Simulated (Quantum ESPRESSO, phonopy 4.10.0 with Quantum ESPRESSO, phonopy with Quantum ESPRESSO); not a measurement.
# KBr (Pm-3m): two roads to the force constants, part 4 of 4

Aim: phonons of KBr (Pm-3m) by perturbation theory and by displaced supercells.

Quantum ESPRESSO 7.5; DFT LDA, scalar-relativistic, plane waves, JTH PAW pseudopotentials.

So far. Step 11 (Modes along a direction of q (1 0 0)): The field moves one mode, from 106 to 163 cm⁻¹; the others stay. Step 13 (A changed mass): The top of the path falls from 163 to 133 cm⁻¹, a ratio of 0.82; a mode of that atom alone would give 0.71. The relaxed cell has a = 3.833 Å (conventional setting).

### Step 16. Force constants by phonopy

Forces over shifts give the constants, and symmetry fills in the rest; only wavevectors that fit the supercell are exact.

This step: DFT LDA, scalar-relativistic, plane waves, JTH PAW pseudopotentials (phonopy 4.10.0 with Quantum ESPRESSO 7.5).

Input file phonons.py:

```python
import numpy as np
from ase.io import read
from phonopy import Phonopy
from phonopy.structure.atoms import PhonopyAtoms

cell = PhonopyAtoms(symbols=['K', 'Br'],
                    cell=[[3.83269565, 0.0, 0.0], [0.0, 3.83269565, 0.0], [0.0, 0.0, 3.83269565]],
                    scaled_positions=[[0.0, 0.0, 0.0], [0.5, 0.5, 0.5]])
ph = Phonopy(cell, supercell_matrix=np.diag([2, 2, 2]), primitive_matrix=np.eye(3))
ph.generate_displacements(distance=0.03)
n = len(ph.supercells_with_displacements)
print('displaced supercells:', n, 'of', len(ph.supercell), 'atoms')
forces = np.array([read(f'disp-{i + 1:03d}.out', format='espresso-out').get_forces() for i in range(n)])
ph.forces = forces - forces.mean(axis=1, keepdims=True)
ph.produce_force_constants()
ph.symmetrize_force_constants()
ph.run_mesh([2, 2, 2], is_gamma_center=True)
m = ph.get_mesh_dict()
for q, w, f in zip(m['qpoints'], m['weights'], m['frequencies']):
    print('q', np.round(q, 4), 'weight', w, 'THz', np.round(f, 3))
ph.run_mesh([15, 15, 15], is_gamma_center=True)
ph.run_thermal_properties(temperatures=[100, 300, 600, 900], cutoff_frequency=0.05)
for t, F, S, C in zip(*ph.thermal_properties.thermal_properties):
    print(f'T {t:.0f} K  F {F:.3f} kJ/mol  S {S:.3f} J/K/mol  Cv {C:.3f} J/K/mol')
```

On the command line:

```console
$ python phonons.py
```

The program printed:

```text
<dir> DeprecationWarning: get_mesh_dict() is deprecated. Use the mesh property to access the Mesh result object; its qpoints, weights, frequencies, eigenvectors, and group_velocities attributes replace the dict keys.
  m = ph.get_mesh_dict()
displaced supercells: 2 of 16 atoms
q [0. 0. 0.] weight 1 THz [-0.     0.     0.     3.186  3.186  3.186]
q [-0.5  0.   0. ] weight 3 THz [1.732 1.732 2.444 2.444 3.313 4.707]
q [-0.5 -0.5  0. ] weight 3 THz [1.477 2.286 2.56  2.56  3.907 3.907]
q [-0.5 -0.5 -0.5] weight 1 THz [2.886 2.886 2.886 3.528 3.528 3.528]
T 100 K  F 1.541 kJ/mol  S 42.126 J/K/mol  Cv 42.807 J/K/mol
T 300 K  F -12.856 kJ/mol  S 93.613 J/K/mol  Cv 49.007 J/K/mol
T 600 K  F -46.654 kJ/mol  S 127.858 J/K/mol  Cv 49.659 J/K/mol
T 900 K  F -88.239 kJ/mol  S 148.021 J/K/mol  Cv 49.781 J/K/mol
```

Numbers from this step:

| Quantity | Value |
| --- | --- |
| mean frequency | 93.3 cm⁻¹ |
| Debye temperature (second moment) | 182 K |
| logarithmic mean frequency | 87.9 cm⁻¹ |
| lowest mode on the q mesh (acoustic ones at the zone centre apart) | 49.25 cm⁻¹ |
| zero-point energy per atom | 17.34 meV |
| vibrational entropy at 300 K | 46.73 J/(mol atoms K) |

No LO-TO term; unit eigenvectors of the mass-weighted matrix. Modes at Γ, with each element's share of the kinetic energy:

```csv
mode,frequency (cm⁻¹),symmetry,K %,Br %
1,0.0,T1u,33,67
2,0.0,T1u,33,67
3,0.0,T1u,33,67
4,106.3,T1u,67,33
5,106.3,T1u,67,33
6,106.3,T1u,67,33
```

Frequencies (cm⁻¹) at each irreducible wavevector; negative means imaginary. Frequencies by wavevector:

```csv
q (fractions),star,mode 1,mode 2,mode 3,mode 4,mode 5,mode 6
0 0 0,1,0,0,0,106.3,106.3,106.3
-0.5 0 0,3,57.79,57.79,81.53,81.53,110.5,157
-0.5 -0.5 0,3,49.25,76.27,85.4,85.4,130.3,130.3
-0.5 -0.5 -0.5,1,96.28,96.28,96.28,117.7,117.7,117.7
```

Phonopy, LO-TO term from ph.x's tensors. The phonon branches at the labelled points (cm⁻¹):

```csv
point,branch 1,branch 2,branch 3,branch 4,branch 5,branch 6
Γ,0,0,0,106,106,163
halfway,34,34,74,97,97,162
X,58,58,82,82,110,157
halfway,54,79,79,92,115,141
M,49,76,85,85,130,130
halfway,42,60,88,90,122,138
Γ,0,0,0,106,106,163
halfway,65,65,91,113,113,124
R,96,96,96,118,118,118
halfway,77,77,88,98,115,132
X,58,58,82,82,110,157
jump to R,96,96,96,118,118,118
halfway,77,89,89,99,125,125
M,49,76,85,85,130,130
```

The phonon branches as a text plot (rows in cm⁻¹):

```
    160 |********               *****                    *
    153 |        **           **     *                 **
    146 |          *         *
    139 |           *                 *              **
    132 |            *****  *          *            *          **
    126 |            **  ****           *        ***        ***
    119 |           *        *           ***********      **
    112 |      *****          ***    ******     **  ****** *
    105 |***                    *****             **        *
     98 |   * *           **  **              **    *     *  *
     92 |    *     ***   *  **          ******* *******    ****
     85 |    ****** ****** **          *   *     ***   ***  * ***
     78 |        **********  *            *        **        * **
     71 |   *              *          *  *           **
     64 |        **         * *         *             **      *
     58 |      *****                 * *               ***
     51 |  *  *     ******** * *                               **
     44 |                   * *       *
     37 |    *               *  *   **
     31 |   *                 **
     24 | **                   **  **
     17 |                       **
     10 |**                      * *
      3 |*                        *
         Γ      X      M          Γ            R        X|R     M
```

Phonopy on the run's constants, 15x15x15 mesh, Gaussian sigma 2.0 cm-1. The phonon density of states by wavenumber; read off at these points; values in 1/cm⁻¹/cell:

```csv
wavenumber (cm⁻¹),Br,K
-5.0,2.5e-6,2.5e-6
0.0,1.1e-4,6.0e-5
5.0,6.9e-5,3.5e-5
10.0,6.1e-4,3.0e-4
15.0,7.0e-4,3.3e-4
20.0,0.00245,0.00114
25.0,0.00396,0.00178
30.0,0.00519,0.00222
35.0,0.00776,0.00312
40.0,0.0117,0.00433
45.0,0.0178,0.00556
50.0,0.0342,0.00627
53.8,0.0482,0.00679
55.0,0.0463,0.00680
60.0,0.0427,0.00541
65.0,0.0303,0.00526
69.1,0.0392,0.006
70.0,0.0377,0.00547
75.0,0.0294,0.00907
80.0,0.0406,0.0337
85.0,0.0507,0.0504
88.0,0.0637,0.0540
90.0,0.0757,0.0528
91.5,0.0774,0.0503
95.0,0.0544,0.0404
100.0,0.0148,0.0292
105.0,0.0154,0.0289
109.2,0.0219,0.0334
110.0,0.0217,0.0335
115.0,0.0140,0.0362
120.0,0.0117,0.0447
123.4,0.0109,0.0491
125.0,0.00999,0.0485
130.0,0.00738,0.0425
135.0,0.00255,0.0262
140.0,0.00188,0.0186
145.0,0.00226,0.0191
150.0,0.00267,0.0174
155.0,0.00229,0.0130
160.0,0.0022,0.00722
165.0,2.4e-4,5.9e-4
170.0,0,0
```

Harmonic thermodynamic functions per atom, summed over the density of states scaled to three modes an atom; melting is ignored. Thermodynamic functions:

```csv
T (K),F_vib (meV/atom),S (J/mol-atom/K),C_V (J/mol-atom/K)
0,17.34,0,0
50,15.94,8.394,14.29
100,8.14,21.03,21.31
200,-22.66,36.9,23.95
300,-66.33,46.73,24.49
400,-118.6,53.81,24.69
500,-177.3,59.33,24.78
600,-241.2,63.85,24.83
700,-309.4,67.68,24.86
800,-381.4,71,24.88
900,-456.5,73.93,24.89
1000,-534.5,76.56,24.9
```

The path and the densities of states were interpolated afterwards from the same force constants, with ph.x's ε∞ and Born charges for the LO-TO term.

### Step 17. Side by side: QE ph.x and QE displaced cells

Numbers from this step:

```yaml
root_mean_square_difference: 0.09 cm⁻¹
largest_difference: 0.2 cm⁻¹
root_mean_square_difference_on_the_path: 0.1 cm⁻¹
largest_difference_on_the_path: 0.2 cm⁻¹
```

The 12 of 21 modes that differ most. Frequencies side by side:

```csv
q (reciprocal lattice),mode,QE ph.x (cm⁻¹),QE displaced cells (cm⁻¹)
0 0 -0.5,3,81.49,81.53
0 0 -0.5,4,81.49,81.53
0 0 -0.5,5,110.6,110.5
0 -0.5 -0.5,1,49.35,49.25
0 -0.5 -0.5,2,76.23,76.27
0 -0.5 -0.5,3,85.53,85.4
0 -0.5 -0.5,4,85.53,85.4
0 -0.5 -0.5,5,130.3,130.3
0 -0.5 -0.5,6,130.3,130.3
-0.5 -0.5 -0.5,1,96.48,96.28
-0.5 -0.5 -0.5,2,96.48,96.28
-0.5 -0.5 -0.5,3,96.48,96.28
```

The two runs side by side. Further quantities:

```csv
quantity,QE ph.x,QE displaced cells
"CPU time (s, shared host)",400,240
```

The interpolated bands of the two lie on top of each other.

At the solved wavevectors the largest difference (acoustic modes at Γ apart) is 0.1 % of the highest mode.

### Step 18. What came out

```json
{
 "space group after relaxation": "Pm-3m",
 "volume per atom": "28.2 Å³",
 "gap on the k-mesh": "4.01 eV",
 "highest optical zone-centre mode (no LO-TO term)": "106.3 cm⁻¹",
 "highest mode moved by the LO-TO term": "162.8 cm⁻¹",
 "mean high-frequency dielectric constant": "3.15",
 "largest Born charge in size (third of the trace)": "1.20 e",
 "mean static dielectric constant": "7.39",
 "q mesh": "2×2×2",
 "lowest mode on the q mesh (acoustic ones at the zone centre apart)": "49.4 cm⁻¹",
 "zero-point energy per atom": "17.4 meV",
 "heat capacity at 300 K": "24.5 J/(mol atoms K)",
 "vibrational entropy at 300 K": "46.7 J/(mol atoms K)",
 "imaginary modes on the q mesh": "none"
}
```

In words: QE ph.x and QE displaced cells agree to 0.20 cm⁻¹ (0.1 % of the highest mode compared) on all solved modes but the acoustic ones at Γ, without the LO-TO term. KBr (Pm-3m) is dynamically stable on the 2×2×2 mesh; its spectrum reaches 163 cm⁻¹. At the LDA level the optical modes of KBr (Pm-3m) at the zone centre (no LO-TO term) lie at 106 cm⁻¹. Along the directions run, the highest mode that the macroscopic field moves lies at 163 cm⁻¹. Lattice motion raises the mean dielectric constant from 3.147 to 7.390. The Born charge of Br is -1.203 e against a formal charge of -1, somewhat above it. The Lyddane-Sachs-Teller relation holds: (ωLO/ωTO)² is 2.35 and ε₀/ε∞ is 2.35. These are harmonic frequencies at zero temperature: anharmonic shifts and linewidths and thermal expansion are left out. The q mesh stands for a supercell only 7.7 Å across, so branches between the solved wavevectors are rough. The structure comes from a database and need not be the phase that is stable at ambient conditions.

Wall times in the study that this comes from, which may hold more runs than are used here (LDA, KBr, cutoff 40 Ry), on shared hosts:

| program | run | atoms | k-mesh | q-mesh | supercell | hardware | runs | wall time |
| --- | --- | --- | --- | --- | --- | --- | --- | --- |
| Quantum ESPRESSO's pw.x | SCF | 2 | 4×4×4 | – | – | 4 MPI ranks of Intel Xeon 6975P-C (Granite Rapids) | 1 | 2.7 s |
| Quantum ESPRESSO's pw.x | cell relaxation | 2 | 6×6×6 | – | – | 4 MPI ranks of Intel Xeon 6975P-C (Granite Rapids) | 1 | 19 s |
| Quantum ESPRESSO's pw.x | SCF | 2 | 6×6×6 | – | – | 4 MPI ranks of Intel Xeon 6975P-C (Granite Rapids) | 1 | 4.1 s |
| Quantum ESPRESSO's ph.x | phonons by linear response | 2 | 6×6×6 | 2×2×2 | – | 4 MPI ranks of Intel Xeon 6975P-C (Granite Rapids) | 1 | 97 s |
| Quantum ESPRESSO's q2r.x | real-space force constants | 2 | 6×6×6 | 2×2×2 | – | 1 thread of Intel Xeon 6975P-C (Granite Rapids) | 1 | 0.69 s |
| Quantum ESPRESSO's matdyn.x | phonon dispersion | 2 | 6×6×6 | 2×2×2 | – | 1 thread of Intel Xeon 6975P-C (Granite Rapids) | 3 | 0.69 to 0.7 s each |
| Quantum ESPRESSO's matdyn.x | phonon density of states | 2 | 6×6×6 | 2×2×2 | – | 1 thread of Intel Xeon 6975P-C (Granite Rapids) | 1 | 1.3 s |
| Quantum ESPRESSO's dynmat.x | zone-centre modes, IR and Raman | 2 | 6×6×6 | – | – | 1 thread of Intel Xeon 6975P-C (Granite Rapids) | 2 | 0.66 s each |
| Quantum ESPRESSO's pw.x | SCF | 16 in the unit cell | 3×3×3 | – | 2×2×2 | 1 thread of Intel Xeon 6975P-C (Granite Rapids) | 2 | 2 min each |

Each time is that of one step. Some steps read the files of earlier runs, which need not all be listed here.

[Host names and launcher messages were left out of these logs when they were recorded.]

[Logs are printed without paths, hosts, clocks, repeated set-up lines and the standing remarks that a program may print on its own settings, such as how far it seeks lower states.]

[Hosts, paths, dates, database ids (printed as entryN), source tags and the programs' standing remarks are cut or masked in the printed files.]
